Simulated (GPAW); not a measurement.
**AgI (Iodargyrite): convergence and level of theory in optics**

Settings are changed, step by step, from a base run on AgI (Iodargyrite). The cell comes from an older database entry, whose edges can differ from later determinations, mostly by under a per cent.

Calculated with GPAW 26.7.0; DFT, PBE, plane-wave PAW (GPAW data sets), scalar-relativistic, RPA, optical limit.

The database entry behind the starting cell is an old determination (1935), so it need not match the best structure at ambient conditions.

**1. The structure**

The structure is hexagonal, space group P6_3mc (No. 186). Conventional cell: a = 4.590 Å, b = 4.590 Å, c = 7.520 Å, α = 90.00°, β = 90.00°, γ = 120.00°. Nearest to I lie 4 Ag at 2.78 to 2.82 Å. Ag has 4 I at 2.78 to 2.82 Å nearest. Farther neighbours and most contacts between anions are not listed.

**2. Ground state**

The self-consistent density comes first; it also tells whether there is a gap, which decides the occupations and the need for a Drude term.

This step: DFT, PBE, plane-wave PAW (GPAW data sets), scalar-relativistic, ground state (GPAW 26.7.0).

The input, gs.py:

```python
from ase import Atoms
from ase.dft.bandgap import bandgap
from gpaw import GPAW, PW, FermiDirac

atoms = Atoms(['I', 'I', 'Ag', 'Ag'],
              cell=[[4.590000000017, 0.000000000000, 0.000000000000],
                    [-2.295000000008, 3.975056603385, 0.000000000000],
                    [0.000000000000, 0.000000000000, 7.520000000000]],
              scaled_positions=[[0.333333333333, 0.666666666667, 0.500000000000],
                                [0.666666666667, 0.333333333333, 0.000000000000],
                                [0.333333333333, 0.666666666667, 0.130000000000],
                                [0.666666666667, 0.333333333333, 0.630000000000]],
              pbc=[True, True, True])
atoms.calc = GPAW(mode=PW(500), xc='PBE', kpts={'size': (6, 6, 3), 'gamma': True},
                  occupations=FermiDirac(0.05), maxiter=150, txt='gs.txt')
print('energy (eV)', atoms.get_potential_energy())
print('Fermi level (eV)', atoms.calc.get_fermi_level())
print('valence electrons', atoms.calc.get_number_of_electrons())
print('gap (eV)', bandgap(atoms.calc, output=None)[0])
print('direct gap (eV)', bandgap(atoms.calc, direct=True, output=None)[0])
atoms.calc.write('gs.gpw')
```

On the command line:

```
OMP_NUM_THREADS=1 python gs.py
```

Numbers of over 12 decimals in the logs are rounded to 6 here.

Output:

```text
__  _  _
 | _ |_)|_||  |
 |__||  | ||/\| - 26.7.0

Versions:
  Python: 3.12.14
  ASE:    3.29.0
  Numpy:  2.5.5
  Scipy:  1.18.1
  Libxc:  7.0.0

Input parameters:
  mode=PW(ecut=500.0),
  kpts=MonkhorstPack(size=(6, 6, 3), gamma=True),
  maxiter=150,
  occupations=Occupations(name='fermi-dirac', width=0.05, fixmagmom=False),
  xc=XC(name='PBE')

Diagonalizing LCAO Hamiltonian
Converting LCAO to pw mode

            Ag
[...]
|         16 |         0.022 |     2.000 |
|         17 |         0.022 |     2.000 |
[...]
|         30 |         9.726 |     0.000 |
|         31 |        10.374 |     0.000 |

Gap: 1.374 eV
Transition (v -> c):
  (s=0, k=0, n=23, [0.00, 0.00, 0.00]) -> (s=0, k=0, n=24, [0.00, 0.00, 0.00])
No difference between direct/indirect transitions

--- standard output ---
energy (eV) -9.712123
Fermi level (eV) 3.729205
valence electrons 48.0
gap (eV) 1.373721
direct gap (eV) 1.373721
[key lines of the parts left out:]
Converged in 8 steps
Free energy:      -9.712123
dipole moment: (0.000021, 0.000036, -39.886047)  # |e|*Ang
```

Run time: 29 s. Hardware: 1 thread of Arm Neoverse V1, shared host; peak memory 0.2 GiB.

Numbers from this step:

| Property | Result |
| --- | --- |
| energy | -9.712 eV |
| Fermi energy | 3.729 eV |
| gap on the k-mesh | 1.374 eV |
| direct gap on the mesh | 1.374 eV |
| electrons | 48 |

There is a gap, 1.37 eV on this mesh (points off the mesh can give less), so no carriers' term is needed.

**3. Bands for the response**

At the fixed density, many empty bands are solved on the mesh of the response, since the spectrum sums over them.

This step: DFT, PBE, plane-wave PAW (GPAW data sets), scalar-relativistic, bands at fixed density (GPAW 26.7.0).

The input, nscf.py:

```python
from ase.dft.bandgap import bandgap
from gpaw import GPAW, FermiDirac

calc = GPAW('gs.gpw').fixed_density(kpts={'size': (8, 8, 4), 'gamma': True}, nbands=93, convergence={'bands': 87},
                                    occupations=FermiDirac(0.001), txt='nscf.txt')
print('gap (eV)', bandgap(calc, output=None)[0])
print('direct gap (eV)', bandgap(calc, direct=True, output=None)[0])
print('top band over the Fermi level (eV)', min(calc.get_eigenvalues(kpt=k)[86] for k in range(len(calc.get_ibz_k_points()))) - calc.get_fermi_level())
calc.write('full.gpw', mode='all')
```

On the command line:

```
OMP_NUM_THREADS=1 python nscf.py
```

Output:

```text
Diagonalizing LCAO Hamiltonian
Converting LCAO to pw mode
convergence criteria:
- Maximum integral of absolute [eigenst]ate change: 4e-08 eV^2 / valence electron
maximum number of iterations: 150

SCF iterations
|iter     |      energy | eigst |  dens |
|iter:   1||             | +3.58 |       |
|iter:   2||             | +2.31 |       |
|iter:   3||             | +1.33 |       |
[...]
|iter:  16||             | -6.84 |       |
|iter:  17||             | -7.20 |       |
|iter:  18||             | -7.47c|       |
SCF steps: 18
  __  _  _
 | _ |_)|_||  |
 |__||  | ||/\| - 26.7.0

Versions:
  Python: 3.12.14
  ASE:    3.29.0
  Numpy:  2.5.5
  Scipy:  1.18.1
  Libxc:  7.0.0

Input parameters:
  mode=PW(ecut=500.0),
  convergence={'bands': 87},
  gpts=array([24, 24, 40]),
  kpts=MonkhorstPack(size=(8, 8, 4), gamma=True),
  maxiter=150,
  nbands=93,
  occupations=Occupations(name='fermi-dirac', width=0.001, fixmagmom=False),
  parallel={},
  xc=XC(name='PBE')

--- standard output ---
gap (eV) 1.373721
direct gap (eV) 1.373721
top band over the Fermi level (eV) 30.345981
```

Run time: 5.9 min. Hardware: 1 thread; peak memory 0.39 GiB.

**4. Dielectric function, RPA**

Transitions between filled and empty bands, summed over the zone, give the optical response, so mesh, band count and broadening shape it.

The induced potential is part of this response.

This step: DFT, PBE, plane-wave PAW (GPAW data sets), scalar-relativistic, RPA, optical limit (GPAW 26.7.0).

The input, df.py:

```python
from gpaw.response.df import DielectricFunction

df = DielectricFunction('full.gpw', frequencies={'type': 'nonlinear', 'domega0': 0.03, 'omega2': 8},
                        ecut=60,
                        eta=0.15,
                        nbands=87,
                        txt='df.txt')
for direction in ['x', 'z']:
    df.get_dielectric_function(xc='RPA', direction=direction, filename=f'df_{direction}.csv')
```

On the command line:

```
OMP_NUM_THREADS=1 python df.py
```

Output:

```text
Using integrator: PointIntegrator
NonLinearFrequencyDescriptor(from 0.000 to 88.070 eV, 529 points)
Nonperiodic BCs:  [False False False]
Using integrator: PointIntegrator
NonLinearFrequencyDescriptor(from 0.000 to 88.070 eV, 529 points)
Nonperiodic BCs:  [False False False]

Calculating chi0 body with:
    Ground state adapter containing:
    Number of spins: 1
    Number of kpoints: 256
    Number of irreducible kpoints: 35
    Number of completely occupied states: 24
    Number of partially occupied states: 24

    Linear response parametrization:
    q_c: [0.0, 0.0, 0.0]
[...]
Calculating chi0 optical extensions with:
    Ground state adapter containing:
    Number of spins: 1
    Number of kpoints: 256
    Number of irreducible kpoints: 35
    Number of completely occupied states: 24
    Number of partially occupied states: 24

    Linear response parametrization:
    Number of frequency points: 529
    Planewave cutoff: 60.0
    Number of bands: 87
    Number of planewaves: 135
    Broadening (eta): 0.15
Integrating chi0 head and wings.

Symmetries of q_c:
    Direct symmetries (Uq -> q): 6
    Indirect symmetries (TUq -> q): 6
In total 12 allowed symmetries.

35 groups of equivalent kpoints. 86.328125% reduction.

Integral kind: spectral function wings
```

Run time: 58 s. Hardware: 1 thread; peak memory 0.71 GiB.

This step gave:

* electronic dielectric constant ε∞, mean over x, y and z (by symmetry where fewer were run): 4.942
* main peak of Im epsilon, first axis: 6.135 eV

The Im ε has structure finer than the step of the table below, so its rows give means over 0.5 eV, whole bins alone (the curve runs from 0 to 21.9 eV). Peaks (eV: height): E ∥ x 4.93: 4.35, 6.12: 5.61; E ∥ z 2.10: 2.30, 4.02: 5.57, 4.98: 5.75, 6.23: 6.20, 6.99: 4.76.

Values under the direct gap are tails of Lorentzian lines. Table of Im ε by photon energy; means over each step:

```csv
photon energy (eV),E ∥ x,E ∥ z
0.5,0.0499,0.0528
1.0,0.229,0.222
1.5,0.650,0.750
2.0,1.10,1.47
2.5,1.27,0.944
3.0,1.74,1.88
3.5,2.65,2.57
4.0,3.75,4.30
4.5,3.85,4.51
5.0,4.00,4.95
5.5,3.68,3.21
6.0,5.09,5.05
6.5,4.48,4.59
7.0,4.54,4.51
7.5,4.10,4.36
8.0,3.97,3.93
8.5,2.95,2.96
9.0,2.63,2.72
9.5,2.19,2.40
10.0,1.73,1.74
10.5,1.62,1.63
11.0,1.40,1.24
11.5,1.24,1.09
12.0,0.988,0.979
12.5,0.852,0.864
13.0,0.879,0.891
13.5,0.750,0.734
14.0,0.721,0.761
14.5,0.701,0.783
15.0,0.713,0.843
15.5,0.707,0.709
16.0,0.747,0.676
16.5,0.689,0.650
17.0,0.665,0.680
17.5,0.565,0.553
18.0,0.515,0.485
18.5,0.491,0.450
19.0,0.489,0.495
19.5,0.446,0.463
20.0,0.416,0.411
20.5,0.437,0.432
21.0,0.449,0.424
21.5,0.409,0.389
```

**5. ALDA kernel**

ALDA on top of RPA lets exchange and correlation respond too.

This step: DFT, PBE, plane-wave PAW (GPAW data sets), scalar-relativistic, linear-response TDDFT with the ALDA kernel, optical limit (GPAW 26.7.0).

df.py: that of step 4 with these lines changed.

```diff
@@ -8,2 +8,2 @@
 for direction in ['x', 'z']:
-    df.get_dielectric_function(xc='RPA', direction=direction, filename=f'df_{direction}.csv')
+    df.get_dielectric_function(xc='ALDA', direction=direction, filename=f'df_{direction}.csv')
```

On the command line:

```
OMP_NUM_THREADS=1 python df.py
```

Output:

```text
Using integrator: PointIntegrator
NonLinearFrequencyDescriptor(from 0.000 to 88.070 eV, 529 points)
Nonperiodic BCs:  [False False False]
Using integrator: PointIntegrator
NonLinearFrequencyDescriptor(from 0.000 to 88.070 eV, 529 points)
Nonperiodic BCs:  [False False False]

Calculating chi0 body with:
    Ground state adapter containing:
    Number of spins: 1
    Number of kpoints: 256
    Number of irreducible kpoints: 35
    Number of completely occupied states: 24
    Number of partially occupied states: 24

    Linear response parametrization:
    q_c: [0.0, 0.0, 0.0]
[...]
Calculating chi0 optical extensions with:
    Ground state adapter containing:
    Number of spins: 1
    Number of kpoints: 256
    Number of irreducible kpoints: 35
    Number of completely occupied states: 24
    Number of partially occupied states: 24

    Linear response parametrization:
    Number of frequency points: 529
    Planewave cutoff: 60.0
    Number of bands: 87
    Number of planewaves: 135
    Broadening (eta): 0.15
Integrating chi0 head and wings.

Symmetries of q_c:
    Direct symmetries (Uq -> q): 6
    Indirect symmetries (TUq -> q): 6
In total 12 allowed symmetries.

35 groups of equivalent kpoints. 86.328125% reduction.

Integral kind: spectral function wings
```

The job ended after 80 s (1 thread; peak memory 1.6 GiB).

Numbers from this step:

```
electronic dielectric constant ε∞, mean over x, y and z (by symmetry where fewer were run) : 5.165
main peak of Im epsilon, first axis                                                        : 6.129 eV
```

The Im ε, E ∥ x has structure finer than the step of the table below, so its rows give means over 0.5 eV, whole bins alone (the curve runs from 0 to 21.9 eV). Peaks (eV: height): base run 4.93: 4.35, 6.12: 5.61; ALDA kernel 3.98: 4.55, 4.89: 4.49, 6.12: 5.90, 7.10: 5.46.

The runs together, line E ∥ x. Table of Im ε, E ∥ x by photon energy; means over each step:

```
photon energy (eV)  base run  ALDA kernel
               0.5    0.0499       0.0531
               1.0     0.229        0.242
               1.5     0.650        0.684
               2.0      1.10         1.18
               2.5      1.27         1.39
               3.0      1.74         1.91
               3.5      2.65         2.95
               4.0      3.75         4.10
               4.5      3.85         4.08
               5.0      4.00         4.10
               5.5      3.68         3.82
               6.0      5.09         5.34
               6.5      4.48         4.81
               7.0      4.54         5.15
               7.5      4.10         4.67
               8.0      3.97         4.02
               8.5      2.95         2.88
               9.0      2.63         2.65
               9.5      2.19         2.16
              10.0      1.73         1.75
              10.5      1.62         1.62
              11.0      1.40         1.40
              11.5      1.24         1.24
              12.0     0.988        0.976
              12.5     0.852        0.870
              13.0     0.879        0.894
              13.5     0.750        0.770
              14.0     0.721        0.747
              14.5     0.701        0.736
              15.0     0.713        0.759
              15.5     0.707        0.738
              16.0     0.747        0.761
              16.5     0.689        0.686
              17.0     0.665        0.656
              17.5     0.565        0.545
              18.0     0.515        0.515
              18.5     0.491        0.486
              19.0     0.489        0.475
              19.5     0.446        0.427
              20.0     0.416        0.410
              20.5     0.437        0.433
              21.0     0.449        0.436
              21.5     0.409        0.390
```

ε∞ goes from 4.94 to 5.16 and the main peak hardly moves (6.135 to 6.129 eV), at about the same cost with the bands' step included (this step alone took 80 s, against 58 s).

**6. Outcome**

* electronic dielectric constant ε∞, mean over x, y and z (by symmetry where fewer were run) (RPA): 4.94
* main peak of Im epsilon, first axis: 6.14 eV

What this shows: ε∞ moves in “ALDA kernel” (+5 %). On the mesh the gap is 1.37 eV and the least direct gap 1.37 eV. In the base spectrum excitons and phonon-assisted transitions are missing; PBE gaps are as a rule too small, which pulls the onset down and ε∞ up. Spin-orbit coupling is left out although heavy atoms are present. The sum runs over mesh points, so small or evenly spaced maxima can still be ripples of the mesh. The mesh misses the corner K of the hexagonal zone, so gaps read from it can be too wide where band edges lie there. In this version of GPAW the matrix elements of the optical limit are incomplete, which can lower ε − 1 by up to a tenth where first-row anions or d states rule, and shift it by more in d metals.

[Machine, clock and banner lines and Python warnings are left out of the logs.]

[Logs are printed without paths, hosts, clocks, repeated set-up lines and the standing remarks that a program may print on its own settings, such as how far it seeks lower states.]

[Hosts, paths, dates, database ids (printed as entryN), source tags and the programs' standing remarks are cut or masked in the printed files.]
